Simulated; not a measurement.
# Sb_Si (0) in a 72-atom cell of SiO2 (P3_121), part 2 of 2

Wanted: the geometry of Sb_Si at charge 0 in SiO2 (P3_121), and the states that it brings. We take a cell of 72 host atoms with 1 Si taken out and 1 Sb put in.

Plane-wave PAW DFT, r2SCAN; relaxation and single points of a defect supercell.

So far: Starting point; Relaxing the atoms, r2SCAN.

### Step 3. Single point on the relaxed structure

Level of this step: plane-wave PAW DFT, r2SCAN; single point of a neutral defect supercell on the structure relaxed with r2SCAN; PAW set soft_1.

Defect states can disperse in a cell of this size, so the energy is taken again at a 2×2×2 shifted mesh, on the relaxed structure. This run also reports how far each state near the gap is spread, and the spin density at the nuclei.

The sampling is now a 2×2×2 shifted mesh.

Input file q0_M1.point/input.yaml:

```yaml
crystal:
  checkpoint: "../q0_M1.relax.run"
  host: checkpoint
basis:
  ecutwfc: 500
  xc_grid: 2
hamiltonian:
  xc: r2scan
  pseudopotentials: { kind: paw, paw: { folder: soft_1 } }
kpoints:
  mp_grid: { grid: [2, 2, 2], shift: [0.5, 0.5, 0.5] }
magnetization:
  spin_polarized: true
  initial_magnetization: 1
  spin_locking: { lock_magnetization: hard }
scf:
  occupations: { method: fermi_dirac, width: 0.01 }
  max_iter: 100
output:
  forces: true
  eigenvalues: true
  charged_corrections:
    epsilon: [2.49, 2.49, 2.52]
    static_epsilon: [4.64, 4.64, 4.86]
    defect_position: [0.265514, 0.265514, 0.5]
  eigenstates: { localisation: true }
  populations: true
  efg: {}
checkpoint:
  read: "../q0_M1.relax.run"
  write: "../q0_M1.point.run"
  compress: false
  write_wavefunctions: false
  write_every: 100000
```

On the command line:

```sh
> dft run input.yaml --threads 4 --pin off --max-ram 15073MiB --backend cpu --events-out ev --progress --plain --runs-dir out
```

Numbers of over 12 decimals in the logs are rounded to 6 here.

Output:

```text
[...]
crystal.checkpoint: the structure is that of <dir>, a `relax` run, at its step 9: its result, under r2scan at a charge of 0 e; 72 atoms read, 0 with a starting moment; crystal.structure_sha256 for this input is
Sb: output.efg is read without spin–orbit coupling, which moves field gradients at and beside such atoms by some per cent and up to a factor of two; PAW files take it under magnetization.noncollinear and magnetization.spin_orbit
[...]
Crystal: 72 atoms, lattice volume = 908.797 Å³
Basis set: ecut = 500 eV, 23025 PW (Γ), exchange–correlation on 144×144×160 points (8 copies of the dense FFT grid, shifted against one another)
Bands: 270, of which v1, the nominal top of the filled ones, is band 198 counted from 1 (197 counted from 0)
Symmetry: 1 space group operations
[...]
k-points: 4 of 8 (time reversal used)
[...]
Stability of the state it starts from, as read at its close in the collinear treatment: not read, because the mixer in use, unlike msr1, does not test its closes by its own steps (another_mixer); its run was given moments
Starting moments: Σ|m| = 1 μB on 72 of 72 sites; this step starts from the density that it was given
[...]
SCF iter   6: F=-48575.444877 eV  HF=-48575.444877 eV  |F-HF|=1.90e-9  |Δ(HF+E_count)|=   8.09e-9  Δρ=9.19e-7 (↑9.19e-7 ↓8.60e-7)  dr2=2.38e-8  dr2_τ=2.42e-10  dr2_m=4.18e-10  M=1.000 μB ∫|m|=1.151 μB  ethr=1.97e-11  ⟨swp⟩=3.5  Hψ=5356  notcnv=0
SCF 1 converged in 6 iterations: F = -48575.444877 eV  dr2 = 2.38e-8
[...]
this state was not tested for a lower state beside it, because the mixer in use, unlike msr1, does not test its closes by its own steps (another_mixer; see scf.mixing.algorithm and scf.lower_state_search)
SCF converged after 6 iterations
Magnetization: 1.0000 μB (198.0000 up, 197.0000 down)
Absolute magnetization: 1.1419 μB (∫|ρ↑−ρ↓|, with the PAW one-centre terms)
[...]
Per-site moments (μB) at R_I (Å): [(1.521895798178287e-5, 0.665855), (-0.000696417, 0.659702), (-1.4243040552202252e-5, 0.662899), [... 69 left out ...]
Free energy (F): -48575.444877 eV
[...]
Internal energy: -48575.444877 eV  (E = F + TS)
E sigma→0 (E₀):  -48575.444877 eV
Fermi energy:    5.274756 (↑ 6.804478, ↓ 4.129907) eV
[...]
--- Forces (eV/Å), atoms counted from 1 ---
  atom   1  Si    -0.00086125    -0.00239678     0.00032745
  atom   2  Si    -0.00236969    -0.00168937    -0.00507443
  [... 1 atom left out ...]
  atom   4  O     -0.00131013     0.00080818     0.00423304
  [... 4 atoms left out ...]
  atom   9  O      0.00434815     0.01165315     0.00056932
  atom  10  Sb    -0.00664200    -0.01595466     0.00725208
  [... 1 atom left out ...]
  atom  12  Si    -0.00164494    -0.00173571     0.00229849
  [... 1 atom left out ...]
  atom  14  O      0.00582427    -0.00607685    -0.01459165
  [... 1 atom left out ...]
  atom  16  O     -0.00479276     0.00488348    -0.00384318
  [... 13 atoms left out ...]
  atom  30  Si    -0.01035345     0.00154426     0.00394192
  [... 7 atoms left out ...]
  atom  38  Si    -0.00635446    -0.00474068    -0.00235360
  [... 6 atoms left out ...]
  atom  45  O      0.00322668     0.00176846     0.00263381
  [... 27 atoms left out ...]
  max |Σ_I F_I| component: 1.06e-3 eV/Å
--- PAW observables at the nuclei: V_zz in 10²¹ V/m², potentials from the cell's mean, atoms counted from 1 ---
  [... 2 lines on atoms farther from the defect left out ...]
  atom   2  Si V_zz =    +0.999892   η = 0.8758   by run symmetry: allowed
            electrostatic potential = -1354.541117 V   contact ρ = 12845.741631 e/Å³   contact ρ_s (e/Å³): all electrons -0.078857, valence -0.076581
  [... 2 lines on atoms farther from the defect left out ...]
  atom   4  O  V_zz =    -7.641104   η = 0.9503   by run symmetry: allowed
[...]
atom   9  O  V_zz =   +10.173420   η = 0.4163   by run symmetry: allowed
[...]
atom  10  Sb V_zz =   +14.971286   η = 0.7849   by run symmetry: allowed
[...]
atom  12  Si V_zz =    -0.775068   η = 0.7379   by run symmetry: allowed
[...]
atom  14  O  V_zz =    +7.950387   η = 0.8945   by run symmetry: allowed
[...]
atom  16  O  V_zz =   +10.873338   η = 0.3208   by run symmetry: allowed
[...]
atom  30  Si V_zz =    +0.430003   η = 0.1465   by run symmetry: allowed
[...]
atom  38  Si V_zz =    +0.919081   η = 0.8488   by run symmetry: allowed
[...]
atom  45  O  V_zz =    +8.998738   η = 0.2912   by run symmetry: allowed
[...]
--- Band table (eV; the first three rows and the last of 8) ---
[...]
[... further k-points left out ...]
--- Löwdin populations: 72 sites ---
  site symbol       q [e]    m [muB]
     0     Si      2.1984     0.0001
     1     Si      2.2445    -0.0049
  [... 1 atom left out ...]
     3      O      6.7840     0.2424
  [... 4 atoms left out ...]
     8      O      6.8171     0.0410
     9     Sb     13.0273     0.4177
  [... 1 atom left out ...]
    11     Si      2.2201     0.0065
  [... 1 atom left out ...]
    13      O      6.7881     0.2296
  [... 1 atom left out ...]
    15      O      6.8322     0.0127
  [... 13 atoms left out ...]
    29     Si      2.2402    -0.0033
  [... 7 atoms left out ...]
    37     Si      2.2234     0.0035
  [... 6 atoms left out ...]
    44      O      6.7965     0.0025
  [... 27 atoms left out ...]
  spilling = 0.013191 (of n_electrons = 395.000000)
```

The job ended after 4.2 min (4 threads of Arm Neoverse V1, shared host; peak memory 6.3 GiB; 16 min of CPU time).

Under r2SCAN at a 2×2×2 shifted mesh the largest force component on this structure is 0.02 eV/Å.

States next to the filling edge at the first k-point, on the run's own zero (eigenstates.tsv). The participation number counts the atoms that a state is spread over, of 72; bands count from 0.

| spin | band | energy (eV) | occupation | participation | largest share on | share |
| --- | --- | --- | --- | --- | --- | --- |
| down | 191 | 2.135 | 1.00 | 36.8 | O70 | 0.06 |
| down | 192 | 2.151 | 1.00 | 42.4 | O49 | 0.04 |
| down | 193 | 2.182 | 1.00 | 37.5 | O34 | 0.05 |
| down | 194 | 2.210 | 1.00 | 31.1 | O14 | 0.10 |
| down | 195 | 2.256 | 1.00 | 30.1 | O4 | 0.10 |
| down | 196 | 2.288 | 1.00 | 27.1 | O4 | 0.09 |
| down | 197 | 5.971 | 0.00 | 4.7 | Sb10 | 0.34 |
| down | 198 | 9.613 | 0.00 | 8.6 | Sb10 | 0.30 |
| down | 199 | 9.813 | 0.00 | 54.7 | Sb10 | 0.07 |
| down | 200 | 10.045 | 0.00 | 13.6 | Sb10 | 0.21 |
| down | 201 | 10.605 | 0.00 | 52.6 | Sb10 | 0.06 |
| up | 192 | 2.134 | 1.00 | 41.5 | O59 | 0.05 |
| up | 193 | 2.157 | 1.00 | 39.3 | O43 | 0.05 |
| up | 194 | 2.187 | 1.00 | 37.3 | O36 | 0.06 |
| up | 195 | 2.223 | 1.00 | 29.1 | O16 | 0.07 |
| up | 196 | 2.270 | 1.00 | 29.4 | O63 | 0.07 |
| up | 197 | 4.596 | 1.00 | 4.6 | Sb10 | 0.34 |
| up | 198 | 9.041 | 0.00 | 4.9 | Sb10 | 0.41 |
| up | 199 | 9.707 | 0.00 | 20.6 | Sb10 | 0.17 |
| up | 200 | 9.852 | 0.00 | 29.4 | Sb10 | 0.13 |
| up | 201 | 10.556 | 0.00 | 56.7 | Sb10 | 0.04 |
| up | 202 | 10.644 | 0.00 | 50.1 | O7 | 0.04 |

Under r2SCAN at the first k-point of a 2×2×2 shifted mesh, the highest filled state is spin up, spread over 5 of 72 atoms, and the lowest empty one, 1.37 eV above it, is spin down, spread over 5 of 72 atoms.

Löwdin populations of the atoms near the centre, and their excess over far atoms of the same element, which can also hold differences between inequivalent host sites (the log counts sites from 0):

```
atom  distance from the centre (Å)  electrons  excess
Sb10                          0.33     13.027       -
 O16                          1.64      6.832   0.042
  O9                          1.84      6.817   0.027
  O4                          2.00      6.784  -0.007
 O14                          2.15      6.788  -0.002
Si12                          3.02      2.220   0.020
Si38                          3.16      2.223   0.024
 Si2                          3.19      2.244   0.045
```

The largest moments in the atoms' spheres: O4 0.21, O14 0.20, Sb10 0.09, O9 0.04, O16 0.02, O35 0.01 μB.

Isotropic hyperfine couplings from the contact spin densities (Fermi contact term with core polarisation, no dipolar part), the largest:

| atom | isotope | distance from the centre (Å) | contact spin density (e/Å³) | A (MHz) |
| --- | --- | --- | --- | --- |
| Sb10 | 121Sb | 0.33 | 62.7 | 10004.0 |
| O14 | 17O | 2.15 | 1.26 | -113.3 |
| O4 | 17O | 2.00 | 1.10 | -98.6 |
| O9 | 17O | 1.84 | 0.476 | -42.8 |
| O16 | 17O | 1.64 | 0.445 | -40.0 |
| O26 | 17O | 3.52 | 0.192 | -17.2 |
| Si12 | 29Si | 3.02 | 0.0983 | -12.9 |
| Si2 | 29Si | 3.19 | -0.0789 | 10.4 |
| O44 | 17O | 4.39 | 0.0959 | -8.6 |
| O45 | 17O | 3.39 | 0.0894 | -8.0 |

### Step 4. Outcome

```json
{"charge": "0", "total moment": "1.00 μB, locked in the input", "energy gained in the first finished relaxation of this state as set up": "12.13 eV, from the randomly displaced start", "largest displacement from the ideal sites": "0.76 Å", "neighbours of Sb10": "O 1.91, O 1.92, O 1.98, O 2.01, Si 3.07, Si 3.14 Å", "move of Sb10 off its site": "0.32 Å", "highest filled state at the first k-point": "spin up, spread over 5 of 72 atoms", "lowest empty state at the first k-point": "1.37 eV above it, spin down, spread over 5 of 72 atoms", "largest contact hyperfine coupling": "10004 MHz (121Sb, Sb10)"}
```

**Reading.** At charge 0 the cell relaxes by 12.13 eV from its start (a figure that depends in part on that start) in its first finished relaxation; after the last one (r2SCAN) atoms stand up to 0.76 Å from the ideal sites; at the first k-point the highest filled state is spread over 5 of 72 atoms and the lowest empty one lies 1.37 eV above it. The energy fell by 12.125 eV from the randomly displaced start; against the sites as typed, O14 ends farthest off, by 0.76 Å, once the mean shift is taken out. What this leaves open: r2SCAN makes the gap too small and tends to spread out bound carriers; spin–orbit coupling, which can matter with heavy atoms, is left out.

[Logs are printed without paths, hosts, clocks, repeated set-up lines and the standing remarks that a program may print on its own settings, such as how far it seeks lower states.]

[Hosts, paths, dates, database ids (printed as entryN), source tags and the programs' standing remarks are cut or masked in the printed files.]

[A defect's name tells the site on which it was built; relaxed atoms can leave that site.]

[For some hosts the program warned that the k-mesh of the response run may be too coarse for force constants and the static dielectric constant; such warnings are not shown here.]
